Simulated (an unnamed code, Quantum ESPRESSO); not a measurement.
# AlP (P6_3mc): Raman and infrared activity, part 3 of 3

Aim: Raman and infrared lines of AlP (P6_3mc).

Quantum ESPRESSO 8.0 development, patched; DFT LDA, scalar-relativistic, plane waves, PseudoDojo norm-conserving pseudopotentials.

So far, highest mode moved by the LO-TO term (cm⁻¹): step 9 (the LO-TO splitting (1 0 0)) 491. The relaxed cell has a = 3.829, c = 6.289 Å (conventional setting).

**10. Modes along a direction of q (0 0 1)**

Contents of dynmat.in:

```
 &input
    fildyn='g.dyn',
    asr='crystal',
    fileig='dynmat.eig',
    q(1)=0.0,
    q(2)=0.0,
    q(3)=1.0,
 /
```

The run is started by

```
$ dynmat.x -in dynmat.in > dynmat.out
```

The log of the run:

```text
[banner, memory and clock lines left out]
Program DYNMAT v.8.0dev

     Reading Dynamical Matrix from file g.dyn
     ...Force constants read
     ...epsilon and Z* read
     ...Raman cross sections read
     Acoustic Sum Rule: || Z*(ASR) - Z*(orig)|| =    3.419172E-02
     Acoustic Sum Rule: ||dyn(ASR) - dyn(orig)||=    2.707083E-06

     Polarizability (A^3 units)
     multiply by 0.287334 for Clausius-Mossotti correction (not under assume_isolated = 'mt')
        46.948681    0.000000    0.000000
         0.000000   46.948681    0.000000
         0.000000    0.000000   47.991493

     IR activities are in (D/A)^2/amu units
     Raman activities are in A^4/amu units
     multiply Raman by 0.006816 for Clausius-Mossotti correction (not under assume_isolated = 'mt')

# mode   [cm-1]    [THz]      IR          Raman   depol.fact
    1     -0.00   -0.0000    0.0000         0.0019    0.7500
    2     -0.00   -0.0000    0.0000         0.0019    0.7470
    3      0.00    0.0000    0.0000         0.0141    0.0429
    4    100.21    3.0041    0.0000         0.4857    0.7500
    5    100.21    3.0041    0.0000         0.4857    0.7500
    6    335.88   10.0693    0.0000         0.0000    0.6322
    7    399.69   11.9824    0.0000         0.0000    0.7455
    8    425.76   12.7640    0.0000        10.5885    0.7500
    9    425.76   12.7640    0.0000        10.5885    0.7500
   10    439.86   13.1867   14.8186        14.9091    0.7500
   11    439.86   13.1867   14.8186        14.9091    0.7500
   12    491.61   14.7382   17.0506       114.8883    0.6691

[end of the log left out, with the tail of the file of modes that dynmat.x writes under the same name]
```

Read from the output:

- highest mode moved by the LO-TO term: 491.6 cm⁻¹

Zone-centre frequencies as printed; negative means imaginary. Modes:

```
mode  frequency (cm⁻¹)
   1                 0
   2                 0
   3                 0
   4             100.2
   5             100.2
   6             335.9
   7             399.7
   8             425.8
   9             425.8
  10             439.9
  11             439.9
  12             491.6
```

The field moves one mode, from 434 to 492 cm⁻¹; the others stay.

**11. Modes along a direction of q (1 1 1)**

Contents of dynmat.in:

```
 &input
    fildyn='g.dyn',
    asr='crystal',
    fileig='dynmat.eig',
    q(1)=1.0,
    q(2)=1.0,
    q(3)=1.0,
 /
```

The run is started by

```
$ dynmat.x -in dynmat.in > dynmat.out
```

The log of the run:

```text
[banners, grids, parts of the stress and lines that vanish by symmetry left out]
[banner, memory and clock lines left out]
Program DYNMAT v.8.0dev

     Reading Dynamical Matrix from file g.dyn
     ...Force constants read
     ...epsilon and Z* read
     ...Raman cross sections read
     Acoustic Sum Rule: || Z*(ASR) - Z*(orig)|| =    3.419172E-02
     Acoustic Sum Rule: ||dyn(ASR) - dyn(orig)||=    2.707083E-06

     Polarizability (A^3 units)
     multiply by 0.287334 for Clausius-Mossotti correction (not under assume_isolated = 'mt')
        46.948681    0.000000    0.000000
         0.000000   46.948681    0.000000
         0.000000    0.000000   47.991493

     IR activities are in (D/A)^2/amu units
     Raman activities are in A^4/amu units
     multiply Raman by 0.006816 for Clausius-Mossotti correction (not under assume_isolated = 'mt')

# mode   [cm-1]    [THz]      IR          Raman   depol.fact
    1     -0.00   -0.0000    0.0000         0.0137    0.0449
    2      0.00    0.0000    0.0000         0.0023    0.5435
[...]
11    439.86   13.1867   14.8186        14.9091    0.7500
   12    490.90   14.7168   15.5324        46.8838    0.6860

[end of the log left out, with the tail of the file of modes that dynmat.x writes under the same name]
```

This step gave:

```yaml
highest_mode_moved_by_the_lo_to_term: 490.9 cm⁻¹
```

Zone-centre frequencies as printed; negative means imaginary. Modes:

```csv
mode,frequency (cm⁻¹)
1,0
2,0
3,0
4,100.2
5,100.2
6,335.9
7,399.7
8,425.8
9,425.8
10,436.1
11,439.9
12,490.9
```

The field moves 2 modes; the highest of them now lies at 491 cm⁻¹, where the highest that moved away lay at 440.

**12. A second program**

A second program on the same cell, potentials, cutoff and meshes tests the implementation of the phonon response, not its convergence. Its field response is summed in its own way. Its k mesh is centred on Γ.

This step: DFT LDA, scalar-relativistic, plane waves, PseudoDojo norm-conserving pseudopotentials (unnamed code).

Contents of input.yaml:

```yaml
crystal:
  lattice:
    - [3.8294536702, 0.0, 0.0]
    - [-1.9147268361, 3.3164041605, 0.0]
    - [0.0, 0.0, 6.2894446624]
  atoms:
    - { symbol: Al, position: [0.3333333333, 0.6666666667, 0.0001306239] }
    - { symbol: Al, position: [0.6666666667, 0.3333333333, 0.5001306239] }
    - { symbol: P, position: [0.3333333333, 0.6666666667, 0.3748693761] }
    - { symbol: P, position: [0.6666666667, 0.3333333333, 0.8748693761] }
kpoints:
  mp_grid: { grid: [9, 9, 4] }
hamiltonian:
  xc: lda
  pseudopotentials: { kind: nc, accuracy: standard }
scf:
  occupations: { method: fixed }
output:
  eigenvalues: true
basis:
  ecutwfc: 489.805
phonons:
  method: dfpt
  dielectric: true
  rigid_motions: translations
  raman: true
```

The run is started by

```
$ dft run input.yaml --threads 4 --pin off --max-ram 8192MiB --backend cpu --events-out ev --progress --plain --runs-dir out
```

The log of the run:

```text
Warning: basis.ecutwfc = 489.805 eV is below the records' recommended 653.07327 eV, and the density's cutoff is lower with it unless basis.ecutrho_ratio is high enough to keep the records' density cutoff: compare with a run at a higher cutoff
Engine: dft, aarch64-unknown-linux-gnu
Pseudopotentials: kind: nc
Pseudopotential: Al, nc, valence charge 3, recommended cutoff 598.650497 eV (normal), Al.nc.paw (PseudoDojo's, or run here from an input of PseudoDojo's; its table is named by hamiltonian.pseudopotentials.accuracy)
Pseudopotential: P, nc, valence charge 5, recommended cutoff 653.07327 eV (normal), P.nc.paw (PseudoDojo's, or run here from an input of PseudoDojo's; its table is named by hamiltonian.pseudopotentials.accuracy)
Functional definition: SPW92
  exchange = slater_x
  correlation = pw_c
Crystal: 4 atoms, lattice volume = 79.876 Å³
Basis set: ecut = 489.805 eV, 1967 PW (Γ), exchange–correlation on 60×60×96 points (8 copies of the dense FFT grid, shifted against one another)
Bands: 12, of which v1, the nominal top of the filled ones, is band 8 counted from 1 (7 counted from 0)
Symmetry: 12 space group operations
k-points: 95 of 324 (irreducible under 2 space group operations, time reversal used)
Non-local potential: Al, projectors of the file, l = 0: 2, l = 1: 2, l = 2: 2
Non-local potential: P, projectors of the file, l = 0: 2, l = 1: 2, l = 2: 2
Initial density: superposition of atomic densities (chi_scale 0.1, normalization cell, long waves kept (reshape's long-wave potential 0.00 eV rms))
Initial wavefunctions: pseudopotential atomic-orbital guess
Functional: x = slater, c = lda
SCF iter   1: F=—  HF=-510.189576 eV  |F-HF|=—  |Δ(HF+E_count)|=         —  Δρ=4.63e-2  dr2=2.19e0  ethr=3.10e-3  ⟨swp⟩=5.1  Hψ=6762  notcnv=0  defer=187
preconditioner: auto → none  [insulator: Δε(μ)=2.470 eV  Ē_g=8.816 eV  n_scr=10 (ndim 8)  ℏωp=16.6 eV  f_vac=0.000  ε∞_Penn≈4.6]
SCF iter   2: F=—  HF=-509.544097 eV  |F-HF|=—  |Δ(HF+E_count)|=   6.45e-1  Δρ=1.82e-2  dr2=1.83e-1  ethr=3.10e-3  ⟨swp⟩=3.0  Hψ=3031  notcnv=0  defer=182
SCF iter   3: F=—  HF=-509.507219 eV  |F-HF|=—  |Δ(HF+E_count)|=   3.69e-2  Δρ=6.03e-3  dr2=2.07e-2  ethr=1.14e-3  ⟨swp⟩=1.0  Hψ=1140  notcnv=0  defer=144
SCF iter   4: F=—  HF=-509.503584 eV  |F-HF|=—  |Δ(HF+E_count)|=   3.64e-3  Δρ=4.87e-4  dr2=1.70e-4  ethr=1.30e-4  ⟨swp⟩=2.8  Hψ=1863  notcnv=0  defer=185
SCF iter   5: F=—  HF=-509.503546 eV  |F-HF|=—  |Δ(HF+E_count)|=   3.73e-5  Δρ=7.25e-5  dr2=5.93e-6  ethr=1.06e-6  ⟨swp⟩=2.1  Hψ=1892  notcnv=0  defer=187
SCF iter   6: F=—  HF=-509.503545 eV  |F-HF|=—  |Δ(HF+E_count)|=   1.36e-6  Δρ=1.08e-5  dr2=9.31e-8  ethr=3.71e-8  ⟨swp⟩=2.6  Hψ=1945  notcnv=0  defer=5
SCF iter   7: F=—  HF=-509.503545 eV  |F-HF|=—  |Δ(HF+E_count)|=   8.95e-8  Δρ=4.29e-6  dr2=8.27e-9  ethr=5.82e-10  ⟨swp⟩=2.4  Hψ=1855  notcnv=0
SCF iter   8: F=—  HF=-509.503545 eV  |F-HF|=—  |Δ(HF+E_count)|=   1.25e-9  Δρ=5.18e-7  dr2=1.47e-10  ethr=5.17e-11  ⟨swp⟩=2.1  Hψ=1838  notcnv=0
SCF iter   9: F=-509.503545 eV  HF=-509.503545 eV  |F-HF|=3.98e-13  |Δ(HF+E_count)|=  2.98e-11  Δρ=3.42e-8  dr2=1.01e-12  ethr=1.00e-12  ⟨swp⟩=8.4  Hψ=8077  notcnv=0
SCF 1 converged in 9 iterations: F = -509.503545 eV  dr2 = 1.01e-12
NSCF: frozen V_eff on 4 k-points
DFPT response loops at Γ: preconditioner auto → Resta (q_TF=auto, 2.087 Å⁻¹)  ε∞=5.7 (no band partly filled); β = 1.00, the filter's whole step (`scf.mixing.beta` (0.50) is not read by the response loops at its default; to damp them type it under 1.00, their step now; it binds the ground state too); Broyden in place of MSR1
── the response to a field inside a basis, on 12×12×6 k-points: an SCF that follows is theirs, and a resumed run solves both again ──
Bands: 9, of which v1, the nominal top of the filled ones, is band 8 counted from 1 (7 counted from 0)
k-points: 126
Initial density: handed on by an earlier stage of this run
Initial wavefunctions: pseudopotential atomic-orbital guess (no wavefunctions were taken with the density)
Eigensolver: Dense (126 Hₖ)
SCF iter   1: F=—  HF=-509.499003 eV  |F-HF|=—  |Δ(HF+E_count)|=         —  Δρ=5.72e-5  dr2=5.83e-7  ethr=1.00e-1
preconditioner: auto → none  [insulator: Δε(μ)=1.872 eV  Ē_g=7.368 eV  n_scr=10 (ndim 8)  ℏωp=16.6 eV  f_vac=0.000  ε∞_Penn≈6.1]
SCF iter   2: F=—  HF=-509.499004 eV  |F-HF|=—  |Δ(HF+E_count)|=   4.11e-7  Δρ=2.85e-5  dr2=1.28e-7  ethr=3.64e-9
SCF iter   3: F=—  HF=-509.499004 eV  |F-HF|=—  |Δ(HF+E_count)|=   1.52e-7  Δρ=1.53e-6  dr2=8.84e-10  ethr=8.01e-10
SCF iter   4: F=—  HF=-509.499004 eV  |F-HF|=—  |Δ(HF+E_count)|=  2.52e-10  Δρ=3.34e-7  dr2=1.02e-10  ethr=5.53e-12
SCF iter   5: F=-509.499004 eV  HF=-509.499004 eV  |F-HF|=1.71e-13  |Δ(HF+E_count)|=  2.48e-11  Δρ=4.87e-8  dr2=1.02e-12  ethr=1.00e-12
SCF 1 converged in 5 iterations: F = -509.499004 eV  dr2 = 1.02e-12
DFPT response loops at Γ: mixed as the last ones told, above
DFPT response loops at Γ: mixed as the last ones told, above
WARN: field response: ε∞ stands inside a basis, on 12×12×6 points; the force constants stand on the 9×9×4 k-mesh, whose period is 10.59 times the interband length at k = (0.0000, 0.0000, 0.0000), direct gap 2.348 eV, under 14: take them and everything formed from them as unconverged, and compare with a denser kpoints.mp_grid
SCF converged after 9 iterations
Free energy (F): -509.503545 eV
Harris-Foulkes:  -509.503545 eV  (|F-HF|=3.98e-13)
Internal energy: -509.503545 eV  (E = F + TS)
E sigma→0 (E₀):  -509.503545 eV
Fermi energy:    5.123825 eV
--- Per-component energies (eV) ---
  E_band       = 8.129467
  E_kinetic    = 186.107676
  E_local      = -177.450118  (includes V_loc(G=0)·N_el)
  E_nonlocal   = 82.101552
  E_hartree    = 49.775002
  E_xc         = -173.108621
  E_vxc        = -182.179658  (∫ρ·V_xc dr)
  E_ewald      = -476.929037
  E_smearing   = -0.000000  (= −TS)
  E_closure    = 0.000000  (closes the sum)
  Σ components = -509.503545   (vs F -509.503545, Δ=0.00e0)
--- Band table (eV; the first three rows and the last of 95) ---
  k-point 0: bands = [... 4 lower, 4.1706, 4.9993, 5.1238, 5.1238, 7.4716, 8.3832, 9.3024, 9.3024]
  k-point 1: bands = [... 4 lower, 4.2883, 4.2883, 4.9573, 4.9573, 7.6893, 9.0217, 9.4105, 9.4105]
  k-point 2: bands = [... 4 lower, 4.5990, 4.5990, 4.5990, 4.5990, 8.3023, 8.3023, 9.8218, 9.8218]
  k-point 94: bands = [... 4 lower, 2.4598, 2.4598, 3.5090, 3.5090, 8.3812, 8.3812, 10.1021, 10.1021]
--- Phonons (Γ-DFPT): 4 representative perturbations + reference, on 95 of 324 k-points (Σ response iterations 12) ---
  k mesh reduced under 2 symmetry operations, with k and −k counted as one. Each operation leaves every solved perturbation unchanged. A smaller set is not considered because the run solves the response to a homogeneous field
  ASR residual: 7.170e-6 → 0.000e0 eV/Å²; symmetrization residual: 9.016e-7 eV/Å²
  ASR residual per site (eV/Å²): 2.20e-6 2.20e-6 7.17e-6 7.17e-6
  Γ frequencies (cm⁻¹): 0.00 0.00 0.00 100.21 100.21 335.87 399.69 425.76 425.76 434.09 439.86 439.86
  ε∞ (high-frequency dielectric tensor):
        8.281037    -0.000000     0.000000
       -0.000000     8.281037     0.000000
        0.000000     0.000000     8.648398
  ε⁰ (static dielectric tensor: ions relaxed, cell fixed):
       10.316937    -0.000000    -0.000000
       -0.000000    10.316937    -0.000000
       -0.000000    -0.000000    11.077544
  ε⁰ − ε∞ (ionic part):
        2.035900    -0.000000    -0.000000
       -0.000000     2.035900    -0.000000
       -0.000000    -0.000000     2.429146
  softest optical mode at Γ: 100.21 cm⁻¹; the repairs (sum rule, projections) moved no ω² at Γ by more than (0.41 cm⁻¹)²
  Born effective charges Z* (e; rows j = field, columns β = displacement):
    site 0:
         2.14715   -0.00000    0.00000
        -0.00000    2.14715    0.00000
         0.00000    0.00000    2.31460
    site 1:
         2.14715   -0.00000   -0.00000
        -0.00000    2.14715   -0.00000
        -0.00000   -0.00000    2.31460
    site 2:
        -2.14715    0.00000   -0.00000
         0.00000   -2.14715    0.00000
         0.00000    0.00000   -2.31460
    site 3:
        -2.14715    0.00000    0.00000
         0.00000   -2.14715    0.00000
        -0.00000   -0.00000   -2.31460
  Z* charge neutrality: 7.402e-3 e pre-enforcement
  solved inside a basis spanned on kpoints, on 12×12×6 k-points transformed towards the longest dipole: ε∞ is read to err by 4.1e-2, Z* by 1.8e-2 e (field_mesh: kpoints solves on kpoints); Z* is corrected for what the basis lacks
  Raman tensors (in the event stream and the table raman_tensors.tsv): an entry may err by 2.1e-1 Å², one of the second-order susceptibility by 1.1e0 pm/V (basis, points and sum rule); their sum over the sites missed zero by 2.823e-4 Å² ahead of its enforcement
  optical modes at Γ without the LO–TO term, one row a degenerate level:
      ω (cm⁻¹)  modes    IR ((D/Å)²/amu)  static Raman (Å⁴/amu)  depolarisation
        100.21      2             0.0000                 0.7426           0.750
        335.87      1             0.0000                 0.0000               —
        399.69      1             0.0000                 0.0000               —
        425.76      2             0.0000                25.1283           0.750
        434.09      1            17.1426               110.8989           0.686
        439.86      2            29.5039                29.2337           0.750
  optical modes at Γ + LO–TO along q̂ = [1.0000, 0.0000, 0.0000]:
      ω (cm⁻¹)  modes    IR ((D/Å)²/amu)  static Raman (Å⁴/amu)  depolarisation
        100.21      2             0.0000                 0.7426           0.750
        335.87      1             0.0000                 0.0000               —
        399.69      1             0.0000                 0.0000               —
        425.76      2             0.0000                25.1283           0.750
        434.09      1            17.1426               110.8989           0.686
        439.86      1            14.7520                14.6169           0.750
        490.97      1            14.7520                36.0736           0.750
  optical modes at Γ + LO–TO along q̂ = [0.0000, 1.0000, 0.0000]:
      ω (cm⁻¹)  modes    IR ((D/Å)²/amu)  static Raman (Å⁴/amu)  depolarisation
        100.21      2             0.0000                 0.7426           0.750
        335.87      1             0.0000                 0.0000               —
        399.69      1             0.0000                 0.0000               —
        425.76      2             0.0000                25.1283           0.750
        434.09      1            17.1426               110.8989           0.686
        439.86      1            14.7520                14.6169           0.750
        490.97      1            14.7520                36.0736           0.750
  optical modes at Γ + LO–TO along q̂ = [0.0000, 0.0000, 1.0000]:
      ω (cm⁻¹)  modes    IR ((D/Å)²/amu)  static Raman (Å⁴/amu)  depolarisation
        100.21      2             0.0000                 0.7426           0.750
        335.87      1             0.0000                 0.0000               —
        399.69      1             0.0000                 0.0000               —
        425.76      2             0.0000                25.1283           0.750
        439.86      2            29.5039                29.2337           0.750
        491.29      1            17.1426               222.9033           0.705
```

The job ended after 1.9 min (4 threads; peak memory 1.4 GiB).

Numbers from this step:

| Quantity | Value |
| --- | --- |
| gap on the k-mesh | 1.830 eV |
| sum-rule residual before enforcement | 7.17e-6 eV/Å² |
| miss of the charge sum rule | 0.007402 e |
| estimated error of the dielectric tensor | 0.04124 |
| estimated error of the Born charges | 0.01782 e |
| mean high-frequency dielectric constant | 8.403 |
| largest Born charge in size (third of the trace) | 2.203 e |
| mean static dielectric constant | 10.57 |
| highest mode moved by the LO-TO term | 491.3 cm⁻¹ |

Transverse modes. Lines of the infrared spectrum (strongest = 100):

| position (cm⁻¹) | label | IR intensity ((D/Å)²/amu), degenerate modes summed, relative |
| --- | --- | --- |
| 100 | E2 | 0.0 |
| 336 | B1 | 0.0 |
| 400 | B1 | 0.0 |
| 426 | E2 | 0.0 |
| 434 | A1 | 58 |
| 440 | E1 | 100 |

Activity x (w_L - w)^4 (n + 1)/w, 532 nm, 300 K. Lines of the Raman spectrum (strongest = 100):

| position (cm⁻¹) | label | Stokes intensity, strongest 100 |
| --- | --- | --- |
| 100 | E2 | 7.2 |
| 336 | B1 | 0.0 |
| 400 | B1 | 0.0 |
| 426 | E2 | 23 |
| 434 | A1 | 100 |
| 440 | E1 | 26 |

The log warns that the force constants on this k mesh are to be taken as unconverged.

**13. The two compared: QE PseudoDojo and the unnamed code, PseudoDojo**

Numbers from this step:

| Property | Result |
| --- | --- |
| root-mean-square difference | 0 cm⁻¹ |
| largest difference | 0.01 cm⁻¹ |

Frequencies side by side, by row:

| q (reciprocal lattice) | mode | QE PseudoDojo (cm⁻¹) | unnamed code, PseudoDojo (cm⁻¹) |
| --- | --- | --- | --- |
| 0 0 0 | 1 | 0 | 0 |
| 0 0 0 | 2 | 0 | 0 |
| 0 0 0 | 3 | 0 | 0 |
| 0 0 0 | 4 | 100.2 | 100.2 |
| 0 0 0 | 5 | 100.2 | 100.2 |
| 0 0 0 | 6 | 335.9 | 335.9 |
| 0 0 0 | 7 | 399.7 | 399.7 |
| 0 0 0 | 8 | 425.8 | 425.8 |
| 0 0 0 | 9 | 425.8 | 425.8 |
| 0 0 0 | 10 | 434.1 | 434.1 |
| 0 0 0 | 11 | 439.9 | 439.9 |
| 0 0 0 | 12 | 439.9 | 439.9 |

The two runs side by side. Further quantities:

```csv
quantity,QE PseudoDojo,"unnamed code, PseudoDojo"
mean ε∞,8.441,8.403
"largest Born charge in size (e; the first before, the second after the charge sum rule)",2.207,2.203
summed IR intensity ((D/Å)²/amu),46.69,46.65
summed Raman activity (Å⁴/amu),166.8,166
```

At the zone centre the largest difference (acoustic modes at Γ apart) is 0.002 % of the highest mode.

**14. Summary of results**

```json
{
  "space group after relaxation": "P6_3mc",
  "volume per atom": "20.0 Å³",
  "gap on the k-mesh": "1.83 eV",
  "highest optical zone-centre mode (no LO-TO term)": "439.9 cm⁻¹",
  "lowest optical zone-centre mode": "100.2 cm⁻¹",
  "highest mode moved by the LO-TO term": "491.6 cm⁻¹",
  "mean high-frequency dielectric constant": "8.44",
  "largest Born charge in size (third of the trace)": "2.21 e",
  "mean static dielectric constant": "10.6",
  "imaginary optical modes at the zone centre (no q mesh in this session)": "none",
  "largest difference from the unnamed code, PseudoDojo": "0.01 cm⁻¹"
}
```

What this shows: The largest Raman activity of AlP (P6_3mc) lies at 434 cm⁻¹ and the strongest infrared line at 440 cm⁻¹ (transverse modes). At the LDA level the optical modes of AlP (P6_3mc) at the zone centre (no LO-TO term) run from 100 to 440 cm⁻¹. Along the directions run, the highest mode that the macroscopic field moves lies at 492 cm⁻¹. Lattice motion raises the mean dielectric constant from 8.441 to 10.61. The Raman intensities rest on static tensors of the transverse modes; green light lies near or above this gap, where resonance changes them. The Born charge of Al is 2.201 e against a formal charge of +3: moving the atom carries less polarisation than a rigid ion would, as is usual in tetrahedral, largely covalent crystals. Of the 9 optical modes, 4 are Raman active alone, 2 are silent and 3 are both infrared and Raman active. QE PseudoDojo and the unnamed code, PseudoDojo agree to 0.01 cm⁻¹ (0.002 % of the highest mode compared) on all solved modes but the acoustic ones at Γ, without the LO-TO term. These are harmonic frequencies at zero temperature: anharmonic shifts and linewidths and thermal expansion are left out. The relaxation ran at 36 Ry, under the 48 Ry recommended for these files; the stress of so short a basis can leave the cell about one per cent too small. The unnamed code warns that the cutoff lies 25 % under the one recommended for these files; agreement at one cutoff is not convergence. The unnamed code's log warns that force constants on this k mesh are to be taken as unconverged, an error that the frequencies of both programs share. The build is a development version in which the Raman tensors of release 7.5 are mended; dynmat.x leaves out the electro-optic term of LO lines. The structure comes from a database and need not be the phase that is stable at ambient conditions.

[Host names and launcher messages were left out of these logs when they were recorded.]

[Logs are printed without paths, hosts, clocks, repeated set-up lines and the standing remarks that a program may print on its own settings, such as how far it seeks lower states.]

[Hosts, paths, dates, database ids (printed as entryN), source tags and the programs' standing remarks are cut or masked in the printed files.]
